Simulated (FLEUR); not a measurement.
Entries from a set of simulations; values are calculated unless marked as measured.

```
! title: Magnetic state of CrCl3 from several starts
! method: PBE with U = 3.5 eV on Cr d; all-electron FLAPW, Dirac cores, scalar-relativistic bands (and 1 further level or step)
! program: FLEUR MaX-R8.1
! settings of one run: kmax 4.39 1/bohr, gmax 13.2 1/bohr, muffin tin radii Cr: 2.62, Cl: 1.71 bohr, lmax Cr: [10, 8], Cl: [6, 4], hist occupations, smearing width 0.1 eV, mixer Anderson, mixing 0.05, max iterations 120, stop 0.0001 me/bohr³, collinear spin, 6×6×6 k-mesh, double counting FLL, mesh matched on, starting moments 3 3 0 0 0 0 0 0 μB
! cost: 3 runs, 50 min in all on 8 MPI ranks of Arm Neoverse V2, shared host (the runs of this entry)
! notes: The run is spin-polarised, with a total moment of 6.00 μB a cell. Only 2 starts were tried; other patterns of signs, canted and longer-period orders were not.
! lowest state found: ferromagnetic (initial ferro ++)
! largest site spin moment: 3.08 μB
! next finished state: antiferromagnetic, 15.3 meV a seeded atom higher
! orbital moment on the atom of largest spin, along its spin (spin–orbit run): -0.0272 μB
CELL_PARAMETERS angstrom
2.99806 1.73093 5.96174
-2.99806 1.73093 5.96174
0.00000 -3.46186 5.96174
ATOMIC_POSITIONS crystal
Cr 0.33347 0.33347 0.33347
Cr 0.66653 0.66653 0.66653
Cl 0.71899 0.07438 0.43065
Cl 0.92562 0.56935 0.28101
Cl 0.07438 0.43065 0.71899
Cl 0.56935 0.28101 0.92562
Cl 0.28101 0.92562 0.56935
Cl 0.43065 0.71899 0.07438
```

[Logs and program files are shortened in this print: banners, set-up blocks, solver, clock and traceback lines can be left out without a mark of their own.]

[Logs are printed without paths, hosts, clocks, repeated set-up lines and the standing remarks that a program may print on its own settings, such as how far it seeks lower states.]

[Hosts, paths, dates, database ids (printed as entryN), source tags and the programs' standing remarks are cut or masked in the printed files.]

[Where a cell is said to come from a database of computed structures, the database is the Materials Project.]
